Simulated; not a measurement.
# F_N (+1) in a 72-atom cell of GaN (P6_3mc), part 2 of 2

How does the lattice of GaN (P6_3mc) respond to F_N at charge +1, and which states lie at the filling edge? The model is a cell of 72 host atoms with 1 N taken out and 1 F put in.

Plane-wave PAW DFT, r2SCAN; relaxation and single points of a defect supercell at fixed charge in a uniform background.

So far: The starting structure; Relaxation, r2SCAN.

## 3. Single point on the relaxed structure

Level of this step: plane-wave PAW DFT, r2SCAN; single point of a charged defect supercell on the structure relaxed with r2SCAN; PAW set soft_1.

Defect states can disperse in a cell of this size, so the energy is taken again at a 2×2×2 shifted mesh, on the relaxed structure. This run also reports how far each state near the gap is spread, and the spin density at the nuclei.

The sampling is now a 2×2×2 shifted mesh.

Contents of qp1_M1.point/input.yaml:

```yaml
crystal:
  checkpoint: "../qp1_M1.relax.run"
  host: checkpoint
total_charge: 1
basis:
  ecutwfc: 500
  xc_grid: 2
hamiltonian:
  xc: r2scan
  pseudopotentials: { kind: paw, paw: { folder: soft_1 } }
kpoints:
  mp_grid: { grid: [2, 2, 2], shift: [0.5, 0.5, 0.5] }
magnetization:
  spin_polarized: true
  initial_magnetization: 1
  spin_locking: { lock_magnetization: hard }
scf:
  occupations: { method: fermi_dirac, width: 0.01 }
  max_iter: 100
output:
  forces: true
  eigenvalues: true
  charged_corrections:
    epsilon: [5.83, 5.83, 6.02]
    static_epsilon: [10.1, 10.1, 11.19]
    defect_position: [0.555556, 0.444444, 0.437947]
  eigenstates: { localisation: true }
  populations: true
  efg: {}
checkpoint:
  read: "../qp1_M1.relax.run"
  write: "../qp1_M1.point.run"
  compress: false
  write_wavefunctions: false
  write_every: 100000
```

Launch:

```bash
dft run input.yaml --threads 4 --pin off --max-ram 15073MiB --backend cpu --events-out ev --progress --plain --runs-dir out
```

Numbers of over 12 decimals in the logs are rounded to 6 here.

What it wrote:

```text
[...]
crystal.checkpoint: the structure is that of <dir>, a `relax` run, at its step 11: its result, under r2scan at a charge of 1 e; 72 atoms read, 0 with a starting moment; crystal.structure_sha256 for this input is
[...]
Crystal: 72 atoms, lattice volume = 818.845 Å³
Basis set: ecut = 500 eV, 20899 PW (Γ), exchange–correlation on 144×144×160 points (8 copies of the dense FFT grid, shifted against one another)
Bands: 397, of which v1, the nominal top of the filled ones, is band 325 counted from 1 (324 counted from 0)
Symmetry: 1 space group operations
[...]
k-points: 4 of 8 (time reversal used)
[...]
Stability of the state it starts from, as read at its close in the collinear treatment: not read, because the mixer in use, unlike msr1, does not test its closes by its own steps (another_mixer); its run was given moments
Starting moments: Σ|m| = 1 μB on 72 of 72 sites; this step starts from the density that it was given
[...]
SCF iter  10: F=-150783.047166 eV  HF=-150783.047166 eV  |F-HF|=2.04e-8  |Δ(HF+E_count)|=   3.42e-8  Δρ=1.54e-6 (↑1.53e-6 ↓1.54e-6)  dr2=4.06e-8  dr2_τ=2.52e-10  dr2_m=2.01e-10  M=1.000 μB ∫|m|=1.113 μB  ethr=1.54e-11  ⟨swp⟩=3.2  Hψ=6660  notcnv=0
SCF 1 converged in 10 iterations: F = -150783.047166 eV  dr2 = 4.06e-8
[...]
this state was not tested for a lower state beside it, because the mixer in use, unlike msr1, does not test its closes by its own steps (another_mixer; see scf.mixing.algorithm and scf.lower_state_search)
SCF converged after 10 iterations
Magnetization: 1.0000 μB (325.0000 up, 324.0000 down)
Absolute magnetization: 1.1084 μB (∫|ρ↑−ρ↓|, with the PAW one-centre terms)
[...]
Per-site moments (μB) at R_I (Å): [(-9.7524385605414e-5, 0.799510), (-7.678082245080899e-5, 0.801020), (0.010177, 0.785031), [... 69 left out ...]
Free energy (F): -150783.047166 eV
[...]
Internal energy: -150783.047166 eV  (E = F + TS)
E sigma→0 (E₀):  -150783.047166 eV
Fermi energy:    11.761548 (↑ 12.115090, ↓ 10.715669) eV
[...]
--- Forces (eV/Å), atoms counted from 1 ---
  atom   1  Ga    -0.00637185     0.00562394    -0.00572253
  atom   2  Ga     0.00493978    -0.00339956     0.01170161
  [... 23 atoms left out ...]
  atom  26  Ga    -0.00871565    -0.02025649     0.00487395
  atom  27  N      0.01735679    -0.02501535     0.00213129
  [... 4 atoms left out ...]
  atom  32  N      0.01556169    -0.00187370     0.01107596
  atom  33  Ga    -0.00996483    -0.00902334    -0.00801329
  atom  34  Ga    -0.03671586    -0.01519643    -0.01194346
  atom  35  F      0.01547365     0.10291252    -0.01810256
  [... 7 atoms left out ...]
  atom  43  N      0.01875618    -0.03520503    -0.00158460
  [... 14 atoms left out ...]
  atom  58  Ga     0.09569335     0.04563508    -0.00128693
  atom  59  N     -0.03508554     0.00130164     0.01841717
  atom  60  N     -0.02174005    -0.01356509    -0.00250411
  [... 12 atoms left out ...]
  max |Σ_I F_I| component: 8.18e-3 eV/Å
--- PAW observables at the nuclei: V_zz in 10²¹ V/m², potentials from the cell's mean, atoms counted from 1 ---
  [... 50 lines on atoms farther from the defect left out ...]
  atom  26  Ga V_zz =   +19.111201   η = 0.0586   by run symmetry: allowed
            electrostatic potential = -4134.613594 V   contact ρ = 191348.695567 e/Å³   contact ρ_s (e/Å³): all electrons +0.436421, valence +0.427196
  atom  27  N  V_zz =    +0.698751   η = 0.8933   by run symmetry: allowed
[...]
atom  32  N  V_zz =    +0.933607   η = 0.5395   by run symmetry: allowed
[...]
atom  33  Ga V_zz =   +20.842691   η = 0.0351   by run symmetry: allowed
[...]
atom  34  Ga V_zz =   +19.100585   η = 0.0383   by run symmetry: allowed
[...]
atom  35  F  V_zz =   -10.015480   η = 0.1366   by run symmetry: allowed
[...]
atom  43  N  V_zz =    +0.757218   η = 0.8416   by run symmetry: allowed
[...]
atom  58  Ga V_zz =    +7.264812   η = 0.1134   by run symmetry: allowed
[...]
atom  59  N  V_zz =    -0.353006   η = 0.8308   by run symmetry: allowed
[...]
atom  60  N  V_zz =    +0.969474   η = 0.6259   by run symmetry: allowed
[...]
F Makov-Payne    = n/a  (the rows are of the electrons' constant alone; dft place-levels tells what screens the charge)
[...]
--- Band table (eV; the first three rows and the last of 8) ---
[...]
[... further k-points left out ...]
--- Löwdin populations: 72 sites ---
  site symbol       q [e]    m [muB]
     0     Ga     12.1327    -0.0003
     1     Ga     12.1343    -0.0003
  [... 23 atoms left out ...]
    25     Ga     12.0930     0.0438
    26      N      5.8086     0.0129
  [... 4 atoms left out ...]
    31      N      5.8078     0.0163
    32     Ga     12.0732     0.0199
    33     Ga     12.1050     0.0588
    34      F      7.4075     0.0499
  [... 7 atoms left out ...]
    42      N      5.8073     0.0165
  [... 14 atoms left out ...]
    57     Ga     12.3760     0.4413
    58      N      5.8005     0.0496
    59      N      5.8083     0.0103
  [... 12 atoms left out ...]
  spilling = 0.001717 (of n_electrons = 649.000000)
```

Wall time 7 min (4 threads of Arm Neoverse V1, shared host); peak memory 8 GiB; 27 min of CPU time.

Under r2SCAN at a 2×2×2 shifted mesh the largest force component on this structure is 0.10 eV/Å, so it isn't at rest in these settings.

States next to the filling edge at the first k-point, on the run's own zero (eigenstates.tsv). The participation number counts the atoms that a state is spread over, of 72; bands count from 0.

```csv
spin,band,energy (eV),occupation,participation,largest share on,share
down,318,8.748,1.00,39.1,N39,0.05
down,319,8.824,1.00,40.4,N63,0.05
down,320,8.839,1.00,42.5,N47,0.05
down,321,8.885,1.00,38.4,N44,0.04
down,322,9.096,1.00,43.3,N71,0.03
down,323,9.142,1.00,42.6,N23,0.04
down,324,12.441,0.00,11.7,Ga58,0.23
down,325,13.426,0.00,59.8,Ga58,0.05
down,326,13.954,0.00,51.0,Ga34,0.06
down,327,14.010,0.00,54.5,Ga26,0.04
down,328,14.316,0.00,54.6,Ga33,0.06
up,319,8.813,1.00,40.6,N63,0.05
up,320,8.821,1.00,42.3,N47,0.05
up,321,8.875,1.00,38.1,N44,0.04
up,322,9.081,1.00,43.1,N51,0.04
up,323,9.130,1.00,42.1,N23,0.04
up,324,11.405,1.00,7.1,Ga58,0.32
up,325,13.317,0.00,62.6,Ga26,0.04
up,326,13.854,0.00,35.3,Ga34,0.10
up,327,13.927,0.00,44.7,Ga26,0.07
up,328,14.227,0.00,41.3,Ga33,0.09
up,329,14.373,0.00,61.1,Ga26,0.04
```

Under r2SCAN at the first k-point of a 2×2×2 shifted mesh, the highest filled state is spin up, spread over 7 of 72 atoms, and the lowest empty one, 1.04 eV above it, is spin down, spread over 12 of 72 atoms.

Valence electrons by atom (Löwdin), nearest atoms first, with the excess over far atoms of the same element, which can also hold differences between inequivalent host sites (the log counts sites from 0):

| atom | distance from the centre (Å) | electrons | excess |
| --- | --- | --- | --- |
| F35 | 0.64 | 7.408 | - |
| Ga58 | 2.01 | 12.376 | 0.236 |
| Ga34 | 2.13 | 12.105 | -0.035 |
| Ga26 | 2.15 | 12.093 | -0.047 |
| Ga33 | 2.23 | 12.073 | -0.067 |
| N60 | 3.17 | 5.808 | -0.005 |
| N27 | 3.18 | 5.809 | -0.005 |
| N59 | 3.18 | 5.800 | -0.013 |

The largest moments in the atoms' spheres: Ga58 0.07, N64 0.07, F35 0.06, N67 0.05, N59 0.05, N40 0.02 μB.

Isotropic hyperfine couplings from the contact spin densities (Fermi contact term with core polarisation, no dipolar part), the largest:

```
atom  isotope  distance from the centre (Å)  contact spin density (e/Å³)  A (MHz)
Ga58     69Ga                          2.01                         12.6   2015.8
 F35      19F                          0.64                         2.31   1441.0
Ga34     69Ga                          2.13                        0.702    112.0
Ga10     69Ga                          4.89                        0.513     81.8
Ga18     69Ga                          4.88                        0.470     74.9
Ga26     69Ga                          2.15                        0.436     69.6
Ga42     69Ga                          4.90                        0.282     45.0
 N64      14N                          3.26                        0.688     32.9
 N67      14N                          3.19                        0.539     25.8
 N59      14N                          3.18                        0.507     24.3
```

From the caveats of place-levels on the r2SCAN run of this state at a 2×2×2 shifted mesh, each cut to its opening words:

- charge +1 (1 μB): it parts from the run at its places by a charge that spreads by about 1.5 Å along one vector (1.4 Å or more is wide), by its potential at epsilon [5.83, 5.83, [...]
- charge +1 (1 μB): its displacements don't fall off away from the defect: farther atoms stand 0.011 Å off the host's places
- charge +1 (1 μB): flagged: stability check not made

## 4. What came out

```
charge                                                                 : +1
total moment                                                           : 1.00 μB, locked in the input
energy gained in the first finished relaxation of this state as set up : 2.96 eV, from the randomly displaced start
largest displacement from the ideal sites                              : 0.64 Å
neighbours of F35                                                      : Ga 2.03, Ga 2.03, Ga 2.07, Ga 2.65, N 2.73, N 2.76 Å
move of F35 off its site                                               : 0.64 Å
highest filled state at the first k-point                              : spin up, spread over 7 of 72 atoms
lowest empty state at the first k-point                                : 1.04 eV above it, spin down, spread over 12 of 72 atoms
largest contact hyperfine coupling                                     : 2016 MHz (69Ga, Ga58)
```

What this shows: At charge +1 the cell relaxes by 2.96 eV from its start (a figure that depends in part on that start) in its first finished relaxation; after the last one (r2SCAN) atoms stand up to 0.64 Å from the ideal sites; at the first k-point the highest filled state is spread over 7 of 72 atoms and the lowest empty one lies 1.04 eV above it. place-levels (r2SCAN) holds charge +1 at 1 μB, and puts (+2/+1) at 2.28 eV (no change of the lowest state) and (+1/0) at 1.92 eV (no change of the lowest state) above the valence top, with a gap of 2.35 eV. The energy fell by 2.961 eV from the randomly displaced start; against the sites as typed, F35 ends farthest off, by 0.64 Å, once the mean shift is taken out. F35 ends 0.64 Å from where it was put, so the defect's name tells the start alone. Against a neutral run at the same places, place-levels reads the difference in charge as wide (1.52 Å where it is widest against the cell, wide from 1.43 Å); the carrier so read can be that of either run. Limits: r2SCAN makes the gap too small and tends to spread out bound carriers; force components of up to 0.10 eV/Å remain in a run at the final settings.

[Logs are printed without paths, hosts, clocks, repeated set-up lines and the standing remarks that a program may print on its own settings, such as how far it seeks lower states.]

[Hosts, paths, dates, database ids (printed as entryN), source tags and the programs' standing remarks are cut or masked in the printed files.]

[A defect's name tells the site on which it was built; relaxed atoms can leave that site.]

[For some hosts the program warned that the k-mesh of the response run may be too coarse for force constants and the static dielectric constant; such warnings are not shown here.]
